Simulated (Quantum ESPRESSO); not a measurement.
# YFe2Si2: parallel and opposed starts

Wanted: the moments of YFe2Si2 and the energy of each order that was tried.

Method: PBE; plane waves with GBRV 1.5 PBE potentials, no spin-orbit coupling, in Quantum ESPRESSO 7.5.

Report form: the programs' logs are mostly left out.

### 1. Set-up

The structure is tetragonal, space group I4/mmm (No. 139). The conventional cell has a = 3.923 Å, b = 3.923 Å, c = 9.951 Å, α = 90.00°, β = 90.00°, γ = 90.00°. Nearest to Y lie 10 Si at 3.09 to 3.61 Å and 8 Fe at 3.17 Å. Nearest to Fe lie 4 Si at 2.26 Å and 4 Fe at 2.77 Å and 4 Y at 3.17 Å. Si has 4 Fe at 2.26 Å and 5 Si at 2.73 to 3.57 Å and 5 Y at 3.09 to 3.61 Å nearest. Farther neighbours are not listed.

The cell comes from Materials Project 2023-11-01, a database of computed structures, and need not be the stable phase.

### 2. Run 1, typed as ferro ++

The signs are those of the starting moments on the seeded atoms, the atoms that are given a moment.

Input file pw.in:

```
&CONTROL
  calculation = 'scf'
  prefix = 'pwscf'
  outdir = './tmp'
  pseudo_dir = './pseudo'
  disk_io = 'nowf'
/
&SYSTEM
  ibrav = 0
  celldm(1) = 8
  nat = 5
  ntyp = 3
  ecutwfc = 40
  ecutrho = 280
  nbnd = 38
  occupations = 'smearing'
  smearing = 'fd'
  degauss = 0.00367493
  nspin = 2
  starting_magnetization(1) = 0
  starting_magnetization(2) = 0.175
  starting_magnetization(3) = 0
/
&ELECTRONS
  conv_thr = 1d-08
  electron_maxstep = 150
  mixing_beta = 0.3
/
ATOMIC_SPECIES
Y      88.9058 y_pbe_v1.4.uspp.F.UPF
Fe     55.8450 fe_pbe_v1.5.uspp.F.UPF
Si     28.0850 si_pbe_v1.uspp.F.UPF
CELL_PARAMETERS alat
  -0.4633372241817    0.4633372241817    1.1752915416344
   0.4633372241817   -0.4633372241817    1.1752915416344
   0.4633372241817    0.4633372241817   -1.1752915416344
ATOMIC_POSITIONS crystal
Y       0.0000000000    0.0000000000    0.0000000000
Fe      0.7500000000    0.2500000000    0.5000000000
Fe      0.2500000000    0.7500000000    0.5000000000
Si      0.6373464200    0.6373464200    0.0000000000
Si      0.3626535800    0.3626535800    0.0000000000
K_POINTS automatic
12 12 12 0 0 0
```

Launch:

```
$ OMP_NUM_THREADS=1 mpirun -n 4 pw.x -nk 4 -in pw.in > pw.out
```

Elapsed: 7.2 min, on 4 MPI ranks of Arm Neoverse V1, shared host; peak memory 0.94 GiB; 29 min of CPU time.

Spin moment in the atom's sphere by atom:

| atom | spin moment in the atom's sphere (μB) |
| --- | --- |
| Y1 | -0.006 |
| Fe2 | 0.332 |
| Fe3 | 0.332 |
| Si4 | -0.015 |
| Si5 | -0.015 |

Read from the output:

| Item | Value |
| --- | --- |
| smearing term TS | 0.04140 eV |
| magnetization | 0.638 μB |
| absolute magnetization | 0.779 μB |
| final state | ferromagnetic |

Spin density in the ac plane of the conventional cell at fractional y = 0.000, with atoms of Y and Fe and Si within 0.2 Å of it.

Ten even steps from '_' (-0.02 e/Å³) to '@' (0.64 e/Å³), each cell a mean:
```
____________________________
____________________________
____________________________
____________________________
__________..::::..__________
__________--%%@@**..________
__________::****==..________
____________________________
____________________________
____________________________
____________________________
____________________________
____________________________
____________________________
____________________________
____________________________
__________..::::..__________
__________--%%@@**..________
__________::****==..________
____________________________
____________________________
____________________________
____________________________
____________________________
```
Columns run along a (3.9 Å), rows up along c (10.0 Å), edges of the conventional cell, whose origin can differ from the input's. Atoms in or near the plane, at fractional coordinates: Y at (0.00, 0.00), Fe at (0.50, 0.75), Fe at (0.50, 0.25), Si at (0.00, 0.64), Si at (0.00, 0.36).

Valence density in the ac plane of the conventional cell at fractional y = 0.000, with atoms of Y and Fe and Si within 0.2 Å of it. It is the smooth field of the valence electrons, not physical close to the nuclei.

Ten steps, logarithmic in the rise over the least value, from '_' (0 e/Å³) to '@' (22 e/Å³), each cell a mean:
```
==++++--..__________..==++++
++==--..______________::--==
....____________________....
________....::::::..________
______..::==####**--..______
........==##@@@@@@**::......
....::::--**@@@@%%++::::....
__..::::::--++++==--::::..__
==....::..............::..--
..........________........__
........______________......
......__________________....
......________________......
........____________........
--__........____............
--....::::::::::::::::::..::
....::::--++####**==::::::..
......::==##@@@@@@**::......
____....--**@@@@%%++::..____
________..--==++==::..______
__________........__________
--::..________________....::
++++==::____________..--==++
--++++--..__________..==++==
```
Columns run along a (3.9 Å), rows up along c (10.0 Å), edges of the conventional cell, whose origin can differ from the input's. Atoms in or near the plane, at fractional coordinates: Y at (0.00, 0.00), Fe at (0.50, 0.75), Fe at (0.50, 0.25), Si at (0.00, 0.64), Si at (0.00, 0.36).

### 3. Start 2: antiferro +−

pw.in, as its differences from that of step 2:

```diff
@@ -11,6 +11,6 @@
   nat = 5
-  ntyp = 3
+  ntyp = 4
   ecutwfc = 40
   ecutrho = 280
-  nbnd = 38
+  nbnd = 35
   occupations = 'smearing'
@@ -21,3 +21,4 @@
   starting_magnetization(2) = 0.175
-  starting_magnetization(3) = 0
+  starting_magnetization(3) = -0.175
+  starting_magnetization(4) = 0
 /
@@ -30,3 +31,4 @@
 Y      88.9058 y_pbe_v1.4.uspp.F.UPF
-Fe     55.8450 fe_pbe_v1.5.uspp.F.UPF
+Fe1    55.8450 fe_pbe_v1.5.uspp.F.UPF
+Fe2    55.8450 fe_pbe_v1.5.uspp.F.UPF
 Si     28.0850 si_pbe_v1.uspp.F.UPF
@@ -38,4 +40,4 @@
 Y       0.0000000000    0.0000000000    0.0000000000
-Fe      0.7500000000    0.2500000000    0.5000000000
-Fe      0.2500000000    0.7500000000    0.5000000000
+Fe1     0.7500000000    0.2500000000    0.5000000000
+Fe2     0.2500000000    0.7500000000    0.5000000000
 Si      0.6373464200    0.6373464200    0.0000000000
```

It took 9.6 min on 4 MPI ranks; peak memory 0.92 GiB.

Spin moment in the atom's sphere by atom:

```
atom  spin moment in the atom's sphere (μB)
  Y1                                 0.0000
 Fe2                                -0.0033
 Fe3                                 0.0013
 Si4                                 0.0000
 Si5                                 0.0000
```

Read from the output:

* smearing term TS: 0.04128 eV
* magnetization: 0 μB
* absolute magnetization: 0.006 μB
* final state: non-magnetic

Valence density in the ac plane of the conventional cell at fractional y = 0.000, with atoms of Y and Fe and Si within 0.2 Å of it. It is the smooth field of the valence electrons, not physical close to the nuclei.

Values in e/Å³, 24 rows by 14 columns, each cell a mean:
```
 2  3  2  1  0  0  0  0  0  0  0  1  3  2
 2  2  1  0  0  0  0  0  0  0  0  1  1  2
 0  0  0  0  0  0  0  0  0  0  0  0  0  0
 0  0  0  0  0  0  0  1  0  0  0  0  0  0
 0  0  0  0  1  2  6  7  4  1  0  0  0  0
 0  0  0  0  1  8 21 22 16  4  1  0  0  0
 0  0  0  0  1  5 15 18 11  3  1  0  0  0
 0  0  0  1  1  1  2  3  2  1  1  1  0  0
 2  0  0  0  0  0  0  0  0  0  0  0  0  1
 0  0  0  0  0  0  0  0  0  0  0  0  0  0
 0  0  0  0  0  0  0  0  0  0  0  0  0  0
 0  0  0  0  0  0  0  0  0  0  0  0  0  0
 0  0  0  0  0  0  0  0  0  0  0  0  0  0
 0  0  0  0  0  0  0  0  0  0  0  0  0  0
 1  0  0  0  0  0  0  0  0  0  0  0  0  0
 1  0  0  0  0  0  0  1  0  0  0  0  0  0
 0  0  0  1  1  2  6  7  4  1  1  0  0  0
 0  0  0  0  1  8 21 22 16  4  1  0  0  0
 0  0  0  0  1  5 16 18 11  3  1  0  0  0
 0  0  0  0  0  1  2  3  1  1  0  0  0  0
 0  0  0  0  0  0  0  0  0  0  0  0  0  0
 1  1  0  0  0  0  0  0  0  0  0  0  0  1
 3  3  1  0  0  0  0  0  0  0  0  1  2  3
 1  2  3  1  0  0  0  0  0  0  0  2  3  2
```
Columns run along a (3.9 Å), rows up along c (10.0 Å), edges of the conventional cell, whose origin can differ from the input's. Atoms in or near the plane, at fractional coordinates: Y at (0.00, 0.00), Fe at (0.50, 0.75), Fe at (0.50, 0.25), Si at (0.00, 0.64), Si at (0.00, 0.36).

### 4. Run 3, typed as antiferro q=(0,0,1/2) +−−+

This order needs a doubled cell of 10 atoms. The wavevector q is in fractions of the reciprocal vectors of the crystal's primitive cell, as the cells of these inputs are built from it; moments change sign between cells as cos(2π q·R).

Input file pw.in:

```
&CONTROL
  calculation = 'scf'
  prefix = 'pwscf'
  outdir = './tmp'
  pseudo_dir = './pseudo'
  disk_io = 'nowf'
/
&SYSTEM
  ibrav = 0
  celldm(1) = 8
  nat = 10
  ntyp = 4
  ecutwfc = 40
  ecutrho = 280
  nbnd = 66
  occupations = 'smearing'
  smearing = 'fd'
  degauss = 0.00367493
  nspin = 2
  starting_magnetization(1) = 0
  starting_magnetization(2) = 0.175
  starting_magnetization(3) = -0.175
  starting_magnetization(4) = 0
/
&ELECTRONS
  conv_thr = 2d-08
  electron_maxstep = 150
  mixing_beta = 0.3
/
ATOMIC_SPECIES
Y      88.9058 y_pbe_v1.4.uspp.F.UPF
Fe1    55.8450 fe_pbe_v1.5.uspp.F.UPF
Fe2    55.8450 fe_pbe_v1.5.uspp.F.UPF
Si     28.0850 si_pbe_v1.uspp.F.UPF
CELL_PARAMETERS alat
  -0.4633372241817    0.4633372241817    1.1752915416344
   0.4633372241817   -0.4633372241817    1.1752915416344
   0.9266744483634    0.9266744483634   -2.3505830832689
ATOMIC_POSITIONS crystal
Y       0.0000000000    0.0000000000    0.0000000000
Y       0.0000000000    0.0000000000    0.5000000000
Fe1     0.7500000000    0.2500000000    0.2500000000
Fe2     0.7500000000    0.2500000000    0.7500000000
Fe2     0.2500000000    0.7500000000    0.2500000000
Fe1     0.2500000000    0.7500000000    0.7500000000
Si      0.6373464200    0.6373464200    0.0000000000
Si      0.6373464200    0.6373464200    0.5000000000
Si      0.3626535800    0.3626535800    0.0000000000
Si      0.3626535800    0.3626535800    0.5000000000
K_POINTS automatic
12 12 6 0 0 0
```

The job ended after 36 min (4 MPI ranks; peak memory 2.2 GiB).

Spin moment in the atom's sphere by atom:

```
atom  spin moment in the atom's sphere (μB)
  Y1                                  0.000
  Y2                                  0.000
 Fe3                                  0.362
 Fe4                                 -0.360
 Fe5                                 -0.360
 Fe6                                  0.362
 Si7                                  0.000
 Si8                                  0.000
 Si9                                  0.000
Si10                                  0.000
```

This step gave:

- smearing term TS: 0.07928 eV
- magnetization: 0 μB
- absolute magnetization: 1.678 μB
- final state: antiferromagnetic

### 5. Start 4: antiferro q=(1/2,1/2,1/2) +−−+

The cell is doubled to 10 atoms to hold this order.

Input file pw.in:

```
&CONTROL
  calculation = 'scf'
  prefix = 'pwscf'
  outdir = './tmp'
  pseudo_dir = './pseudo'
  disk_io = 'nowf'
/
&SYSTEM
  ibrav = 0
  celldm(1) = 8
  nat = 10
  ntyp = 4
  ecutwfc = 40
  ecutrho = 280
  nbnd = 66
  occupations = 'smearing'
  smearing = 'fd'
  degauss = 0.00367493
  nspin = 2
  starting_magnetization(1) = 0
  starting_magnetization(2) = 0.175
  starting_magnetization(3) = -0.175
  starting_magnetization(4) = 0
/
&ELECTRONS
  conv_thr = 2d-08
  electron_maxstep = 150
  mixing_beta = 0.3
/
ATOMIC_SPECIES
Y      88.9058 y_pbe_v1.4.uspp.F.UPF
Fe1    55.8450 fe_pbe_v1.5.uspp.F.UPF
Fe2    55.8450 fe_pbe_v1.5.uspp.F.UPF
Si     28.0850 si_pbe_v1.uspp.F.UPF
CELL_PARAMETERS alat
  -0.9266744483634    0.9266744483634    2.3505830832689
   0.0000000000000    0.0000000000000    2.3505830832689
   0.0000000000000    0.9266744483634    0.0000000000000
ATOMIC_POSITIONS crystal
Y       0.0000000000    0.0000000000    0.0000000000
Y       0.5000000000    0.0000000000    0.0000000000
Fe1     0.0000000000    0.2500000000    0.5000000000
Fe2     0.5000000000    0.2500000000    0.5000000000
Fe2     0.5000000000    0.7500000000    0.5000000000
Fe1     0.0000000000    0.7500000000    0.5000000000
Si      0.0000000000    0.6373464200    0.0000000000
Si      0.5000000000    0.6373464200    0.0000000000
Si      0.0000000000    0.3626535800    0.0000000000
Si      0.5000000000    0.3626535800    0.0000000000
K_POINTS automatic
6 12 12 0 0 0
```

Run time: 24 min. Hardware: 4 MPI ranks; peak memory 1.9 GiB.

Read from the output:

```yaml
smearing_term_ts: 0.08256 eV
magnetization: -0.015 μB
absolute_magnetization: 0.018 μB
final_state: non-magnetic
largest_moment: 0 μB
```

### 6. Run 5 (no spin polarisation)

Input file pw.in:

```
&CONTROL
  calculation = 'scf'
  prefix = 'pwscf'
  outdir = './tmp'
  pseudo_dir = './pseudo'
  disk_io = 'nowf'
/
&SYSTEM
  ibrav = 0
  celldm(1) = 8
  nat = 5
  ntyp = 3
  ecutwfc = 40
  ecutrho = 280
  nbnd = 35
  occupations = 'smearing'
  smearing = 'fd'
  degauss = 0.00367493
/
&ELECTRONS
  conv_thr = 1d-08
  electron_maxstep = 150
  mixing_beta = 0.3
/
ATOMIC_SPECIES
Y      88.9058 y_pbe_v1.4.uspp.F.UPF
Fe     55.8450 fe_pbe_v1.5.uspp.F.UPF
Si     28.0850 si_pbe_v1.uspp.F.UPF
CELL_PARAMETERS alat
  -0.4633372241817    0.4633372241817    1.1752915416344
   0.4633372241817   -0.4633372241817    1.1752915416344
   0.4633372241817    0.4633372241817   -1.1752915416344
ATOMIC_POSITIONS crystal
Y       0.0000000000    0.0000000000    0.0000000000
Fe      0.7500000000    0.2500000000    0.5000000000
Fe      0.2500000000    0.7500000000    0.5000000000
Si      0.6373464200    0.6373464200    0.0000000000
Si      0.3626535800    0.3626535800    0.0000000000
K_POINTS automatic
12 12 12 0 0 0
```

The job ended after 2.1 min (4 MPI ranks; peak memory 0.6 GiB; 8.4 min of CPU time).

Numbers from this step:

| Property | Result |
| --- | --- |
| smearing term TS | 0.04128 eV |
| final state | non-magnetic (no spin polarisation) |

### 7. Ranking

An order is kept where moments of 0.15 μB or more survive with the typed signs; meshes match where a doubled cell samples the same k points as the first cell.

Orders:

| start | final state | typed order kept | energy over the lowest (meV a seeded atom) | largest site moment (μB) | net moment (μB a cell of the first run) | mesh matched | CPU time (s) |
| --- | --- | --- | --- | --- | --- | --- | --- |
| ferro ++ | ferromagnetic | yes | 0 | 0.3323 | 0.6377 | yes | 1727 |
| antiferro +- | non-magnetic | no | 1.362 | 0.003349 | 0.002034 | yes | 2299 |
| antiferro q=(0,0,1/2) +--+ | antiferromagnetic | yes | 0.5157 | 0.3624 | 0.002178 | yes | 8586 |
| antiferro q=(1/2,1/2,1/2) +--+ | non-magnetic | no | 1.365 | 0.004337 | 0.007559 | yes | 5640 |
| no spin polarisation | non-magnetic | - | 1.323 | 0 | 0 | yes | 504.5 |

### 8. Summary of results

| Property | Result |
| --- | --- |
| lowest state found | ferromagnetic (from ferro ++) |
| largest site moment | 0.332 μB |
| next state with moments | antiferromagnetic, 0.516 meV a seeded atom higher |
| state without moments | 1.32 meV a seeded atom higher |

The two lowest states lie so close that the mesh, the smearing, the functional or spin–orbit coupling could swap them. At this level spin polarisation gains little. 2 starts lost their moments. Only these 5 starts were compared; other wavevectors, canted and longer-period orders were not.

[Logs and program files are shortened in this print: banners, set-up blocks, solver, clock and traceback lines can be left out without a mark of their own.]

[Logs are printed without paths, hosts, clocks, repeated set-up lines and the standing remarks that a program may print on its own settings, such as how far it seeks lower states.]

[Hosts, paths, dates, database ids (printed as entryN), source tags and the programs' standing remarks are cut or masked in the printed files.]

[Where a cell is said to come from a database of computed structures, the database is the Materials Project.]
